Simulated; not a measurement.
# SrMn2P2: parallel and opposed starts

Aim: find out whether SrMn2P2 carries moments, and which collinear order costs least.

Method: PBE; plane-wave spin-polarised DFT, collinear, default PAW files, self-consistent single point.

## Step 1: Set-up

Symmetry: P-3m1, No. 164, trigonal system. Conventional cell: a = 3.852 Å, b = 3.852 Å, c = 7.126 Å, α = 90.00°, β = 90.00°, γ = 120.00°. Sr has 6 P at 3.06 Å nearest. Nearest to Mn lie 4 P at 2.27 to 2.32 Å. Nearest to P lie 4 Mn at 2.27 to 2.32 Å and 3 Sr at 3.06 Å. Farther neighbours are not listed.

## Step 2: Run 1 (ferro ++)

A self-consistent run from these starting moments shows which magnetic state they lead to.

All moments start parallel, the simplest order.

Input file input.yaml:

```yaml
crystal:
  lattice:
    - [3.8517263772, 0.0, 0.0]
    - [-1.9258631886, 3.3356928911, 0.0]
    - [0.0, 0.0, 7.125747]
  atoms:
    - { symbol: Sr, position: [0.0, 0.0, 0.0] }
    - { symbol: Mn, position: [0.66666667, 0.33333333, 0.387774], spin: 3.5 }
    - { symbol: Mn, position: [0.33333333, 0.66666667, 0.612226], spin: 3.5 }
    - { symbol: P, position: [0.66666667, 0.33333333, 0.705941] }
    - { symbol: P, position: [0.33333333, 0.66666667, 0.294059] }
magnetization:
  spin_polarized: true
kpoints:
  mp_grid: { grid: [14, 14, 6] }
hamiltonian:
  xc: pbe
scf:
  occupations: { method: fermi_dirac, width: 0.15 }
  lower_state_search: "off"
checkpoint:
  write: ground.run
  compress: false
  write_wavefunctions: false
  write_every: 100000
```

Launch:

```console
dft run input.yaml --threads 4 --pin off --max-ram 8192MiB --backend cpu --events-out ev --progress --plain --runs-dir out
```

Numbers of over 12 decimals in the logs are rounded to 6 here.

What it wrote:

```text
band count auto-derived: 36 (N_el = 50.0; filled up to band 25; 35 by the electrons, moments and atoms)
Engine: dft, aarch64-unknown-linux-gnu
Pseudopotentials: kind: paw
Pseudopotential: Sr, paw, valence charge 10, recommended cutoff 420 eV (normal), Sr.paw
Pseudopotential: Mn, paw, valence charge 15, recommended cutoff 420 eV (normal), Mn.paw
Pseudopotential: P, paw, valence charge 5, recommended cutoff 420 eV (normal), P.paw
Functional definition: PBE
  parameter kappa = 0.804
  parameter beta = 0.066725
  exchange = pbe_x(kappa = kappa, mu = beta*pi^2/3)
  correlation = pbe_c(beta = beta)
Crystal: 5 atoms, lattice volume = 91.553 Å³
Basis set: ecut = 420 eV, 1811 PW (Γ)
Bands: 36, of which v1, the nominal top of the filled ones, is band 25 counted from 1 (24 counted from 0)
Symmetry: 12 space group operations
Space group: P-3m1 (ITA 164), of the structure as read, at distance tolerance 4.5e-5 Å
Magnetic group: BNS 164.85 (UNI 1315), of the structure as read, at distance tolerance 4.5e-5 Å
k-points: 128 of 1176
Non-local potential: Sr, projectors of the file, l = 0: 3, l = 1: 2, l = 2: 2
Non-local potential: Mn, projectors of the file, l = 0: 3, l = 1: 2, l = 2: 3, l = 3: 1
Non-local potential: P, projectors of the file, l = 0: 2, l = 1: 2, l = 2: 2
PAW form: soft (Blöchl's): semilocal exchange-correlation on the pseudo side does not see the compensation charge
PAW one-centre angular grid: Sr, 110 points (default); XC on 64 Gauss nodes
PAW one-centre angular grid: Mn, 590 points (default); XC on 64 Gauss nodes
PAW one-centre angular grid: P, 110 points (default); XC on 64 Gauss nodes
Initial density: superposition of atomic densities (chi_scale 0.1, normalization cell, long waves kept (reshape's long-wave potential 0.15 eV rms))
Starting moments: Σ|m| = 7 μB on 2 of 5 sites
Initial wavefunctions: pseudopotential atomic-orbital guess
Functional: x = pbe(κ = 0.804, μ = 0.219515), c = pbe(β = 0.066725)
SCF iter   1: F=—  HF=-12856.826413 eV  |F-HF|=—  |Δ(HF+E_count)|=         —  Δρ=3.88e-2 (↑3.88e-2 ↓2.66e-2)  dr2=3.45e0  dr2_m=6.51e-1  M=5.450 μB ∫|m|=6.035 μB  β_m=0.30  ethr=3.10e-3  ⟨swp⟩=8.5  Hψ=49541  notcnv=0
preconditioner: auto → Kerker (q_TF=auto, 2.467 Å⁻¹)  [metal: Δε(μ)=0.001 eV  Ē_g=9.711 eV  σ=0.150 eV  W_gap=0.00  n_scr=22 (ndim 8)  ℏωp=22.0 eV  f_vac=0.000  D(μ)=4.59/eV (n_scr^D=36)]
spin=Collinear: Kerker preconditioning applied to the charge; magnetization (m = ρ↑ − ρ↓) channel mixes plain (no charge-response kernel on spin).
SCF iter   2: F=—  HF=-12856.610619 eV  |F-HF|=—  |Δ(HF+E_count)|=   2.16e-1  Δρ=3.25e-2 (↑2.77e-2 ↓3.25e-2)  dr2=1.62e0  dr2_m=6.20e-1  M=5.386 μB ∫|m|=6.013 μB  β_m=0.30  ethr=3.10e-3  ⟨swp⟩=2.3  Hψ=13371  notcnv=0  defer=40
Mixer restart at iter 2: flushing history
spin-set hold released at iteration 2 (the charge has settled, or the pull on large starting moments outlasts its swing): the magnetisation degrees of freedom join the quasi-Newton model from the next iteration; the mixer history was flushed
SCF iter   3: F=—  HF=-12856.573694 eV  |F-HF|=—  |Δ(HF+E_count)|=   3.69e-2  Δρ=2.74e-2 (↑2.50e-2 ↓2.74e-2)  dr2=1.05e0  dr2_m=4.90e-1  M=5.196 μB ∫|m|=5.837 μB  β_m=0.39  ethr=3.10e-3  ⟨swp⟩=1.9  Hψ=10444  notcnv=0  defer=41
SCF iter   4: F=—  HF=-12856.583104 eV  |F-HF|=—  |Δ(HF+E_count)|=   9.41e-3  Δρ=1.74e-2 (↑5.99e-3 ↓1.74e-2)  dr2=2.38e-1  dr2_m=9.74e-2  M=4.629 μB ∫|m|=5.286 μB  β_m=0.55  ethr=2.10e-3  ⟨swp⟩=3.3  Hψ=14042  notcnv=0  defer=47
SCF iter   5: F=—  HF=-12856.591981 eV  |F-HF|=—  |Δ(HF+E_count)|=   8.88e-3  Δρ=1.01e-2 (↑1.01e-2 ↓3.15e-3)  dr2=9.27e-2  dr2_m=1.73e-2  M=4.269 μB ∫|m|=4.878 μB  β_m=0.63  ethr=4.76e-4  ⟨swp⟩=2.9  Hψ=17982  notcnv=0  defer=110
SCF iter   6: F=—  HF=-12856.588716 eV  |F-HF|=—  |Δ(HF+E_count)|=   3.27e-3  Δρ=3.03e-3 (↑3.03e-3 ↓1.54e-3)  dr2=4.23e-3  dr2_m=3.54e-3  M=4.217 μB ∫|m|=4.788 μB  β_m=0.82  ethr=1.85e-4  ⟨swp⟩=2.4  Hψ=14511  notcnv=0  defer=113
SCF iter   7: F=—  HF=-12856.591329 eV  |F-HF|=—  |Δ(HF+E_count)|=   2.61e-3  Δρ=8.89e-4 (↑8.89e-4 ↓3.82e-4)  dr2=6.26e-4  dr2_m=2.08e-4  M=4.149 μB ∫|m|=4.690 μB  β_m=0.91  ethr=8.46e-6  ⟨swp⟩=2.1  Hψ=13398  notcnv=0  defer=113
SCF iter   8: F=—  HF=-12856.591539 eV  |F-HF|=—  |Δ(HF+E_count)|=   2.10e-4  Δρ=3.97e-4 (↑3.86e-4 ↓3.97e-4)  dr2=6.23e-4  dr2_m=3.13e-6  M=4.128 μB ∫|m|=4.665 μB  β_m=0.94  ethr=1.25e-6  ⟨swp⟩=2.2  Hψ=14698  notcnv=0  defer=113
SCF iter   9: F=—  HF=-12856.591501 eV  |F-HF|=—  |Δ(HF+E_count)|=   3.78e-5  Δρ=1.14e-4 (↑9.04e-5 ↓1.14e-4)  dr2=5.36e-5  dr2_m=7.00e-7  M=4.125 μB ∫|m|=4.662 μB  β_m=0.97  ethr=1.25e-6  ⟨swp⟩=1.1  Hψ=9167  notcnv=0  defer=113
SCF iter  10: F=—  HF=-12856.591501 eV  |F-HF|=—  |Δ(HF+E_count)|=   5.76e-7  Δρ=3.57e-5 (↑3.57e-5 ↓2.18e-5)  dr2=2.03e-6  dr2_m=3.40e-7  M=4.123 μB ∫|m|=4.660 μB  β_m=0.98  ethr=1.07e-7  ⟨swp⟩=2.1  Hψ=11374  notcnv=0  defer=91
SCF iter  11: F=—  HF=-12856.591501 eV  |F-HF|=—  |Δ(HF+E_count)|=   3.00e-7  Δρ=1.92e-5 (↑1.92e-5 ↓1.48e-5)  dr2=1.25e-6  dr2_m=5.53e-9  M=4.122 μB ∫|m|=4.659 μB  β_m=0.89  ethr=4.06e-9  ⟨swp⟩=2.7  Hψ=16861  notcnv=0  defer=91
SCF iter  12: F=—  HF=-12856.591501 eV  |F-HF|=—  |Δ(HF+E_count)|=   6.25e-8  Δρ=5.71e-6 (↑5.71e-6 ↓5.30e-6)  dr2=1.65e-7  dr2_m=2.47e-10  M=4.122 μB ∫|m|=4.659 μB  β_m=0.95  ethr=2.50e-9  ⟨swp⟩=1.0  Hψ=9100  notcnv=0  defer=91
SCF iter  13: F=-12856.591501 eV  HF=-12856.591501 eV  |F-HF|=1.19e-8  |Δ(HF+E_count)|=   4.20e-9  Δρ=1.92e-6 (↑1.92e-6 ↓1.29e-6)  dr2=1.39e-8  dr2_m=1.61e-10  M=4.122 μB ∫|m|=4.659 μB  ethr=2.00e-10  ⟨swp⟩=2.4  Hψ=16352  notcnv=0
SCF 1 converged in 13 iterations: F = -12856.591501 eV  dr2 = 1.39e-8
  greatest PAW one-centre occupation: 1.000 electrons in one spin orbital (limit 2), on the Mn atom at site 2 (counted from 0), in its partial waves of l = 1
SCF converged after 13 iterations
Magnetization: 4.1217 μB (27.0609 up, 22.9391 down)
Absolute magnetization: 4.6593 μB (∫|ρ↑−ρ↓|, with the PAW one-centre terms)
Spin contamination: 0.1524 ħ² per cell (⟨S²⟩ above its minimum at these occupations)
Per-site moments (μB) at R_I (Å): [(0.00172008, 1.260383), (1.962621, 0.935211), (1.962621, 0.935211), (-0.082819, 0.935211), (-0.082819, 0.935211)]
Free energy (F): -12856.591501 eV
Harris-Foulkes:  -12856.591501 eV  (|F-HF|=1.19e-8)
Internal energy: -12856.316484 eV  (E = F + TS)
E sigma→0 (E₀):  -12856.453992 eV
Entropy (-TS):   -0.275017 eV (-55.003 meV/atom)
Fermi energy:    10.957953 eV
--- Per-component energies (eV) ---
  E_band       = -611.234946
  E_kinetic    = 1004.393228
  E_local      = -6413.854284  (includes V_loc(G=0)·N_el)
  E_nonlocal   = 752.631741
  E_hartree    = 2639.746496
  E_xc         = -527.079035
  E_vxc        = -579.204676  (∫ρ·V_xc dr)
  E_paw        = -6434.260949  (= ΣΔE_a)
  E_vpaw       = -654.683442  (= ΣTr[D̂ρ^β])
  E_aug_tail   = -0.000014  (compensation charges beyond the density's cutoff)
  E_ewald      = -3877.893667
  E_smearing   = -0.275017  (= −TS)
  E_closure    = -0.000000  (closes the sum)
  Σ components = -12856.591501   (vs F -12856.591501, Δ=0.00e0)
```

Elapsed: 11 s, on 4 threads of Arm Neoverse V2, shared host; peak memory 0.78 GiB.

Site moment by atom:

| atom | site moment (μB) |
| --- | --- |
| Sr1 | 0.00 |
| Mn2 | 1.96 |
| Mn3 | 1.96 |
| P4 | -0.08 |
| P5 | -0.08 |

The run ends ferromagnetic, with moments up to 1.96 μB.

## Step 3: Order 2, typed as antiferro q=(0,1/2,1/2) +−−+

Wavevectors q are in fractions of the reciprocal vectors of the first cell as typed.

Opposed moments come next.

The cell is doubled to 10 atoms to hold this order.

input.yaml, the sections that differ from step 2:

```yaml
crystal:
  lattice:
    - [3.8517263772, 0.0, 0.0]
    - [-3.8517263772, 6.6713857822, 0.0]
    - [-1.9258631886, 3.3356928911, 7.125747]
  atoms:
    - { symbol: Sr, position: [0.0, 0.0, 0.0] }
    - { symbol: Sr, position: [0.0, 0.5, 0.0] }
    - { symbol: Mn, position: [0.66666667, 0.972779665, 0.387774], spin: 3.5 }
    - { symbol: Mn, position: [0.66666667, 0.472779665, 0.387774], spin: -3.5 }
    - { symbol: Mn, position: [0.33333333, 0.027220335, 0.612226], spin: -3.5 }
    - { symbol: Mn, position: [0.33333333, 0.527220335, 0.612226], spin: 3.5 }
    - { symbol: P, position: [0.66666667, 0.813696165, 0.705941] }
    - { symbol: P, position: [0.66666667, 0.313696165, 0.705941] }
    - { symbol: P, position: [0.33333333, 0.186303835, 0.294059] }
    - { symbol: P, position: [0.33333333, 0.686303835, 0.294059] }
kpoints:
  mp_grid: { grid: [13, 13, 13] }
# magnetization, hamiltonian, scf, checkpoint: as in step 2
```

What it wrote:

```text
[...]
Crystal: 10 atoms, lattice volume = 183.106 Å³
Basis set: ecut = 420 eV, 3595 PW (Γ)
Bands: 70, of which v1, the nominal top of the filled ones, is band 50 counted from 1 (49 counted from 0)
Symmetry: 4 space group operations
[...]
k-points: 595 of 2197
[...]
Starting moments: Σ|m| = 14 μB on 4 of 10 sites
Starting magnetic order: antiferromagnet; a translation exchanges its spin sublattices: spin-degenerate at every k-point
[...]
SCF iter   1: F=—  HF=-25714.090674 eV  |F-HF|=—  |Δ(HF+E_count)|=         —  Δρ=2.60e-2 (↑2.60e-2 ↓2.60e-2)  dr2=7.45e0  dr2_m=5.33e-1  M=0.000 μB ∫|m|=12.716 μB  β_m=0.30  ethr=3.10e-3  ⟨swp⟩=9.8  Hψ=229569  notcnv=0  defer=282
[...]
SCF iter  14: F=-25713.170677 eV  HF=-25713.170677 eV  |F-HF|=2.28e-9  |Δ(HF+E_count)|=   1.68e-8  Δρ=7.90e-7 (↑7.90e-7 ↓7.90e-7)  dr2=4.47e-9  dr2_m=1.17e-10  M=0.000 μB ∫|m|=10.479 μB  ethr=1.00e-10  ⟨swp⟩=3.0  Hψ=83915  notcnv=0
SCF 1 converged in 14 iterations: F = -25713.170677 eV  dr2 = 4.47e-9
[...]
SCF converged after 14 iterations
Magnetization: 0.0000 μB (50.0000 up, 50.0000 down)
Absolute magnetization: 10.4788 μB (∫|ρ↑−ρ↓|, with the PAW one-centre terms)
[...]
Per-site moments (μB) at R_I (Å): [(3.3597302816317445e-17, 1.260383), (-2.7975483075513086e-17, 1.260383), (2.213069, 0.935211), (-2.213069, 0.935211), (-2.213069, 0.935211), (2.213069, 0.935211), (-0.00551499, 0.935211), (0.00551499, 0.935211), (0.00551499, 0.935211), (-0.00551499, 0.935211)]
Free energy (F): -25713.170677 eV
[...]
Internal energy: -25712.535732 eV  (E = F + TS)
E sigma→0 (E₀):  -25712.853205 eV
Entropy (-TS):   -0.634945 eV (-63.495 meV/atom)
Fermi energy:    10.993725 eV
[...]
```

Elapsed: 2.1 min, on 4 threads; peak memory 6.3 GiB; 8.3 min of CPU time.

Site moment by atom:

| atom | site moment (μB) |
| --- | --- |
| Sr1 | 0.00 |
| Sr2 | 0.00 |
| Mn3 | 2.21 |
| Mn4 | -2.21 |
| Mn5 | -2.21 |
| Mn6 | 2.21 |
| P7 | -0.01 |
| P8 | 0.01 |
| P9 | 0.01 |
| P10 | -0.01 |

The run ends antiferromagnetic, with moments up to 2.21 μB, 1.23 meV an atom above the first run in free energy.

## Step 4: Order 3, typed as antiferro q=(0,1/2,0) +−−+

A self-consistent run from these starting moments shows which magnetic state they lead to.

This order needs a doubled cell of 10 atoms.

This run holds the same structure in another cell (c 8.100 → 7.126 Å, α 61.6 → 90.0°, β 103.8 → 90.0°).

input.yaml, the sections that differ from step 3:

```yaml
crystal:
  lattice:
    - [3.8517263772, 0.0, 0.0]
    - [-3.8517263772, 6.6713857822, 0.0]
    - [0.0, 0.0, 7.125747]
  atoms:
    - { symbol: Sr, position: [0.0, 0.0, 0.0] }
    - { symbol: Sr, position: [0.0, 0.5, 0.0] }
    - { symbol: Mn, position: [0.66666667, 0.166666665, 0.387774], spin: 3.5 }
    - { symbol: Mn, position: [0.66666667, 0.666666665, 0.387774], spin: -3.5 }
    - { symbol: Mn, position: [0.33333333, 0.333333335, 0.612226], spin: -3.5 }
    - { symbol: Mn, position: [0.33333333, 0.833333335, 0.612226], spin: 3.5 }
    - { symbol: P, position: [0.66666667, 0.166666665, 0.705941] }
    - { symbol: P, position: [0.66666667, 0.666666665, 0.705941] }
    - { symbol: P, position: [0.33333333, 0.333333335, 0.294059] }
    - { symbol: P, position: [0.33333333, 0.833333335, 0.294059] }
kpoints:
  mp_grid: { grid: [14, 7, 6] }
# magnetization, hamiltonian, scf, checkpoint: as in step 3
```

What it wrote:

```text
[...]
Crystal: 10 atoms, lattice volume = 183.106 Å³
Basis set: ecut = 420 eV, 3581 PW (Γ)
Bands: 70, of which v1, the nominal top of the filled ones, is band 50 counted from 1 (49 counted from 0)
Symmetry: 4 space group operations
[...]
k-points: 176 of 588
[...]
Starting moments: Σ|m| = 14 μB on 4 of 10 sites
[...]
Free energy (F): -25713.173130 eV
[...]
Internal energy: -25712.538613 eV  (E = F + TS)
E sigma→0 (E₀):  -25712.855871 eV
Entropy (-TS):   -0.634518 eV (-63.452 meV/atom)
Fermi energy:    10.990144 eV
[...]
[key lines of the parts left out:]
SCF converged after 14 iterations
Magnetization: 0.0000 μB (50.0000 up, 50.0000 down)
```

The job ended after 42 s (4 threads; peak memory 2.5 GiB; 2.8 min of CPU time).

Site moment by atom:

| atom | site moment (μB) |
| --- | --- |
| Sr1 | -0.01 |
| Sr2 | 0.01 |
| Mn3 | 2.21 |
| Mn4 | -2.21 |
| Mn5 | -2.21 |
| Mn6 | 2.21 |
| P7 | -0.01 |
| P8 | 0.01 |
| P9 | 0.01 |
| P10 | -0.01 |

The run ends antiferromagnetic, with moments up to 2.21 μB, 0.987 meV an atom above the first run in free energy.

## Step 5: Run 4 (antiferro q=(0,0,1/2) +−+−)

The cell is doubled to 10 atoms to hold this order.

This run holds the same structure in another cell (b 7.703 → 3.852 Å, c 7.126 → 14.251 Å).

input.yaml, the sections that differ from step 4:

```yaml
crystal:
  lattice:
    - [3.8517263772, 0.0, 0.0]
    - [-1.9258631886, 3.3356928911, 0.0]
    - [0.0, 0.0, 14.251494]
  atoms:
    - { symbol: Sr, position: [0.0, 0.0, 0.0] }
    - { symbol: Sr, position: [0.0, 0.0, 0.5] }
    - { symbol: Mn, position: [0.66666667, 0.33333333, 0.193887], spin: 3.5 }
    - { symbol: Mn, position: [0.66666667, 0.33333333, 0.693887], spin: -3.5 }
    - { symbol: Mn, position: [0.33333333, 0.66666667, 0.306113], spin: 3.5 }
    - { symbol: Mn, position: [0.33333333, 0.66666667, 0.806113], spin: -3.5 }
    - { symbol: P, position: [0.66666667, 0.33333333, 0.3529705] }
    - { symbol: P, position: [0.66666667, 0.33333333, 0.8529705] }
    - { symbol: P, position: [0.33333333, 0.66666667, 0.1470295] }
    - { symbol: P, position: [0.33333333, 0.66666667, 0.6470295] }
kpoints:
  mp_grid: { grid: [14, 14, 3] }
# magnetization, hamiltonian, scf, checkpoint: as in step 4
```

What it wrote:

```text
[...]
Crystal: 10 atoms, lattice volume = 183.106 Å³
Basis set: ecut = 420 eV, 3587 PW (Γ)
Bands: 70, of which v1, the nominal top of the filled ones, is band 50 counted from 1 (49 counted from 0)
Symmetry: 12 space group operations
[...]
k-points: 64 of 588
[...]
Starting moments: Σ|m| = 14 μB on 4 of 10 sites
[...]
Free energy (F): -25713.212776 eV
[...]
Internal energy: -25712.672607 eV  (E = F + TS)
E sigma→0 (E₀):  -25712.942691 eV
Entropy (-TS):   -0.540169 eV (-54.017 meV/atom)
Fermi energy:    10.947248 eV
[...]
[key lines of the parts left out:]
SCF converged after 13 iterations
Magnetization: 0.0000 μB (50.0000 up, 50.0000 down)
```

Run time: 13 s. Hardware: 4 threads; peak memory 1.2 GiB.

The run ends antiferromagnetic, with moments up to 1.99 μB, 2.98 meV an atom below the first run in free energy.

(Part 1 of 2 ends here.)

[Logs and program files are shortened in this print: banners, set-up blocks, solver, clock and traceback lines can be left out without a mark of their own.]

[Logs are printed without paths, hosts, clocks, repeated set-up lines and the standing remarks that a program may print on its own settings, such as how far it seeks lower states.]

[Hosts, paths, dates, database ids (printed as entryN), source tags and the programs' standing remarks are cut or masked in the printed files.]

[Where a cell is said to come from a database of computed structures, the database is the Materials Project.]
